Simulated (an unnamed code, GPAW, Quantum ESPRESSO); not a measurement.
# Angle-resolved view of monolayer T-ZrS2, part 3 of 9

Aim: the bands that angle-resolved photoemission would see on monolayer T-ZrS2, and the vacuum level.

unnamed code, Quantum ESPRESSO 7.5 and GPAW 26.7.0; DFT, PBEsol, plane-wave PAW, default files, scalar-relativistic (the session's first sound run).

So far, gap on the k-mesh (eV): step 2 (the crystal that the slab is cut from) 0.722.

## (4) Bands by layer (continued)

The intensity has structure finer than the step of the table below, so its rows give means over 2 eV, whole bins alone (the curve runs from -28.8 to 1.44 eV). Peaks (eV: height): S K-beta -2.4: 99.9; S K-beta, E along x -2.5: 98.1; S K-beta, E along y -2.5: 98.1; S K-beta, E along z -2.3: 109, -1.0: 95.2; S L2,3 -11.4: 99.6.

Shapes are the site's partial DOS without matrix elements, which overweights lines from ligand s bands. Table of intensity by emission energy less the core level's binding energy, zero at the valence-band maximum; means over each step; values in % of the unpolarised maximum:

```
emission energy less the core level's binding energy (eV)  S K-beta  S K-beta, E along x  S K-beta, E along y  S K-beta, E along z  S L2,3  Zr L-beta2
                                                      -26     0.917                0.963                0.963                0.825   0.330       0.539
                                                      -24     0.193                0.199                0.199                0.181  0.0689       0.417
                                                      -22     0.136                0.138                0.138                0.133  0.0744       0.479
                                                      -20     0.143                0.144                0.144                0.141   0.107       0.629
                                                      -18     0.172                0.172                0.172                0.171   0.181       0.911
                                                      -16     0.224                0.223                0.223                0.226   0.389        1.55
                                                      -14     0.336                0.322                0.322                0.363    1.57        3.85
                                                      -12     0.851                0.715                0.715                 1.12    44.8        15.7
                                                      -10     0.809                0.784                0.784                0.860    8.99        9.74
                                                       -8      1.34                 1.38                 1.38                 1.25   0.685        5.67
                                                       -6      4.07                 4.37                 4.37                 3.47   0.279        12.7
                                                       -4      44.8                 48.4                 48.4                 37.5    1.57        59.6
                                                       -2      88.3                 87.7                 87.7                 89.4    2.34        79.2
                                                        0      35.3                 31.2                 31.2                 43.6   0.293        21.9
```

Shapes are the site's partial DOS without matrix elements, which overweights lines from ligand s bands. Emission peaks, by row:

```
               line  energy (eV)  height (%)
           S K-beta       -2.335         100
           S K-beta       -1.135       88.65
S K-beta, E along x       -2.485       98.12
S K-beta, E along x       -1.185        86.8
S K-beta, E along y       -2.485       98.12
S K-beta, E along y       -1.185        86.8
S K-beta, E along z       -2.235       109.5
S K-beta, E along z      -0.9846       95.21
             S L2,3       -11.38         100
         Zr L-beta2       -11.43       21.45
         Zr L-beta2       -2.635         100
```

The spectra weight each projected shell by its atomic cross section (Dirac–Hartree–Slater) and angular factor, for linear light with the analyser at 30° from the polarisation. Broadening, on top of any smearing of the DOS itself: a Gaussian of 0.2 eV and a Lorentzian of 0.2 eV plus 0.03 times the binding energy (full widths), Fermi edge at 77 K. Each atom is damped by exp[−depth/(λ cos θ)], θ = 45° from the normal, λ from the universal curve. Curves are cut 10 eV under the photon energy, above any shell that the free atom's threshold puts out of reach, or at the lower edge of the window: 10.3 eV at 21.2 eV, 28.8 eV at 100 eV, 28.8 eV at 1486.7 eV and 28.8 eV at 5414.7 eV. A star in tables and legends marks shells that hold the states left over by the projection (0.6 % of the filled ones), a stand-in for orbitals that the files don't project on. Dipole terms alone, which is rough above 3 keV; no background, satellites or final-state effects.

Share of each shell in the spectrum's area (%), by photon energy:

```
shell  21.2 eV  100 eV  1486.7 eV  5414.7 eV
 S 3s      0.0    26.0       18.7       22.5
 S 3p     54.9    63.2        9.5        2.8
Zr 4p      0.0     8.9       64.4       71.2
Zr 4d     44.9     1.4        6.6        1.8
```

Regions along c: top from 10.0 to 14.4 Å, middle from 8.4 to 9.6 Å.

States with weight above 0.08 nearest the zero at K of the zone, within the window kept, -4.4 to 4.9 eV (levels that the program groups as degenerate share a row):

```
E (eV)  weight, total  weight, top  weight, middle
 -3.38           2.00         0.56            0.38
 -3.21           1.00         0.34            0.10
 -1.89           2.00         0.54            0.58
 -1.63           1.00         0.39            0.06
  2.38           1.00         0.09            0.53
  3.18           2.00         0.26            1.12
```

States with weight above 0.08 nearest the zero at Γ of the zone, within the window kept, -4.4 to 4.9 eV (levels that the program groups as degenerate share a row):

```
E (eV)  weight, total  weight, top  weight, middle
 -3.89           1.00         0.24            0.37
 -2.71           2.00         0.40            0.68
 -0.92           1.00         0.29            0.16
  0.00           2.00         0.75            0.10
  1.62           2.00         0.17            1.08
  2.57           1.00         0.24            0.25
```

States with weight above 0.08 nearest the zero at M of the zone, within the window kept, -4.4 to 4.9 eV (levels that the program groups as degenerate share a row):

```
E (eV)  weight, total  weight, top  weight, middle
 -4.42           1.00         0.27            0.22
 -2.85           1.00         0.34            0.14
 -2.49           1.00         0.26            0.18
 -2.36           1.00         0.27            0.29
 -1.22           1.00         0.31            0.20
 -0.95           1.00         0.34            0.10
  1.04           1.00         0.21            0.32
  3.45           1.00         0.02            0.81
  3.78           1.00         0.05            0.66
```

The largest force component on a free atom is 0.050 eV/Å, a little over the usual target of 0.03 eV/Å.

## (5) With spin–orbit coupling

This step: DFT, PBEsol, plane-wave PAW, default files, with spin-orbit coupling (unnamed code).

Spin–orbit coupling splits and shifts levels of heavy atoms, so the bands are solved again with spinors.

input.yaml

```yaml
crystal:
  lattice:
    - [3.6299990409, -3.0e-10, 0.0]
    - [-1.8149995202, 3.1436713853, 0.0]
    - [0.0, 0.0, 17.91564]
  atoms:
    - { symbol: S, position: [0.3333333333, 0.6666666667, 0.5806555874] }
    - { symbol: Zr, position: [0.0, 0.0, 0.5] }
    - { symbol: S, position: [0.6666666667, 0.3333333333, 0.4193444126] }
kpoints:
  mp_grid: { grid: [12, 12, 1] }
  band_path:
    path:
      - [0.3333333333333, 0.3333333333333, 0.0]
      - [0.0, 0.0, 0.0]
      - [0.5, 0.0, 0.0]
      - [0.3333333333333, 0.3333333333333, 0.0]
    npoints: 20
scf:
  occupations: { method: fermi_dirac, width: 0.02 }
  n_extra_bands: 16
hamiltonian:
  xc: pbesol
  pseudopotentials: { kind: paw_fr }
output:
  forces: true
  write_potential: true
  volumetric_format: []
  fatbands: true
magnetization:
  noncollinear: true
  spin_orbit: true
```

The run is started by

```console
$ dft run input.yaml --threads 4 --pin off --max-ram 12288MiB --backend cpu --events-out ev --progress --plain --runs-dir out
```

Numbers of over 12 decimals in the logs are rounded to 6 here.

What it wrote:

```text
[...]
non-collinear run that drives no moment, with spin-orbit: no starting moment large enough to seed its density (crystal.atoms[].spin), no starting occupations that ask for one, no magnetisation constraint and no magnetic field, so the semilocal B_xc is pinned to zero
Crystal: 3 atoms, lattice volume = 204.445 Å³
Basis set: ecut = 420 eV, 3923 PW (Γ), exchange–correlation on 50×50×240 points (8 copies of the dense FFT grid, shifted against one another)
Bands: 40, of which v1, the nominal top of the filled ones, is band 24 counted from 1 (23 counted from 0)
Symmetry: 12 space group operations + 12 with time reversal
[...]
k-points: 19 of 144
Projection manifold: j_resolved (fully-relativistic pseudo-atomic orbitals)
[...]
SCF iter   1: F=—  HF=-5904.773592 eV  |F-HF|=—  |Δ(HF+E_count)|=         —  Δρ=2.81e-2  dr2=2.53e0  dr2_m=0.00e0 (ungated)  ethr=3.10e-3  |M|=0.00e0 ∫|m|=0.00e0 μB  |m|>n=0.0e0 m-floor=0.0e0 τ_xc=0.0e0  β_m=0.30  ⟨swp⟩=9.6  Hψ=2462  notcnv=0  defer=78
[...]
SCF iter   8: F=-5903.962494 eV  HF=-5903.962494 eV  |F-HF|=8.50e-10  |Δ(HF+E_count)|=   1.13e-7  Δρ=3.16e-6  dr2=1.40e-8  dr2_m=0.00e0 (ungated)  ethr=4.17e-10  |M|=0.00e0 ∫|m|=0.00e0 μB  |m|>n=0.0e0 m-floor=0.0e0 τ_xc=0.0e0  ⟨swp⟩=24.3  Hψ=3824  notcnv=0
SCF 1 converged in 8 iterations: F = -5903.962494 eV  dr2 = 1.40e-8
[...]
SCF converged after 8 iterations
Magnetization: |M| = 0.0000 μB,  M = (+0.0000, +0.0000, +0.0000) μB
Absolute magnetization: 0.0000 μB (∫|m|)
  site 0: m = (+0.0000, +0.0000, +0.0000) μB, |m| = 0.0000 μB  (R = 1.05 Å)
  site 1: m = (+0.0000, +0.0000, +0.0000) μB, |m| = 0.0000 μB  (R = 1.05 Å)
  site 2: m = (+0.0000, +0.0000, +0.0000) μB, |m| = 0.0000 μB  (R = 1.05 Å)
Free energy (F): -5903.962494 eV
[...]
Internal energy: -5903.962494 eV  (E = F + TS)
E sigma→0 (E₀):  -5903.962494 eV
Fermi energy:    -1.431549 eV
[...]
--- Forces (eV/Å), atoms counted from 1 ---
  atom   1  S     -0.00000000    -0.00000000     0.04961500
  atom   2  Zr    -0.00000000    -0.00000000     0.00000000
  atom   3  S      0.00000000     0.00000000    -0.04961500
  max |Σ_I F_I| component: 2.78e-17 eV/Å
--- Band table (eV; the first three rows and the last of 19) ---
  k-point 0: bands = [... 20 lower, -2.0035, -2.0035, -1.9190, -1.9190, -0.3415, -0.3415, -0.3370, -0.3370, ... 12 higher]
  k-point 1: bands = [... 20 lower, -2.4587, -2.4587, -2.1764, -2.1764, -0.2637, -0.2637, -0.0714, -0.0714, ... 12 higher]
  k-point 2: bands = [... 20 lower, -2.5762, -2.5762, -2.4260, -2.4260, -0.3342, -0.3342, 0.4385, 0.4385, ... 12 higher]
  k-point 18: bands = [... 20 lower, -3.8494, -3.8494, -3.5896, -3.5896, 0.4227, 0.4227, 1.1878, 1.1878, ... 12 higher]
```

Run time: 34 s. Hardware: 4 threads of Arm Neoverse V2, shared host; peak memory 1 GiB.

Numbers from this step:

| Item | Value |
| --- | --- |
| free energy | -5903.9625 eV |
| Fermi energy | -1.432 eV |
| gap on the k-mesh | 0.9996 eV |
| gap on the path | 0.9996 eV |
| least direct gap on the path | 1.578 eV |
| valence top on path | 0 eV |
| ionisation potential, upper face | 6.333 eV |
| upper vacuum level less the lowest empty level (Kohn–Sham affinity) | 5.334 eV |
| ionisation potential, lower face | 6.333 eV |

The electronic bands at the labelled points (eV, zero at the valence-band maximum; v1 is the highest filled band, c1 the lowest empty one):

```
  point     v4     v3     v2     v1    c1    c2    c3    c4
      K  -1.93  -1.93  -1.67  -1.67  2.34  2.34  3.11  3.11
halfway  -1.65  -1.65  -0.56  -0.56  2.01  2.01  2.30  2.30
      Γ  -0.09  -0.09   0.00   0.00  1.58  1.58  1.58  1.58
halfway  -0.94  -0.94  -0.54  -0.54  1.38  1.38  2.81  2.81
      M  -1.27  -1.27  -0.98  -0.98  1.00  1.00  3.41  3.41
halfway  -1.90  -1.90  -1.32  -1.32  1.73  1.73  3.31  3.31
      K  -1.93  -1.93  -1.67  -1.67  2.34  2.34  3.11  3.11
```

The two runs compared:

```
                                                                quantity  this run  base run  difference
                                   ionisation potential, upper face (eV)    6.3335    6.3769     -0.0434
upper vacuum level less the lowest empty level (Kohn–Sham affinity) (eV)     5.334     5.335    -0.00100
                                                  gap on the k-mesh (eV)   0.99957    1.0419     -0.0423
```

The two runs differ clearly in the gap on the k-mesh: 1.000 eV against 1.04 eV.

[end of part 3 of 9]

[Logs are printed without paths, hosts, clocks, repeated set-up lines and the standing remarks that a program may print on its own settings, such as how far it seeks lower states.]

[Hosts, paths, dates, database ids (printed as entryN), source tags and the programs' standing remarks are cut or masked in the printed files.]

[Maps of the electrostatic potential energy from the unnamed code leave out the sawtooth potential of an applied field or a dipole correction, so their vacuum need not be flat; work functions include it.]
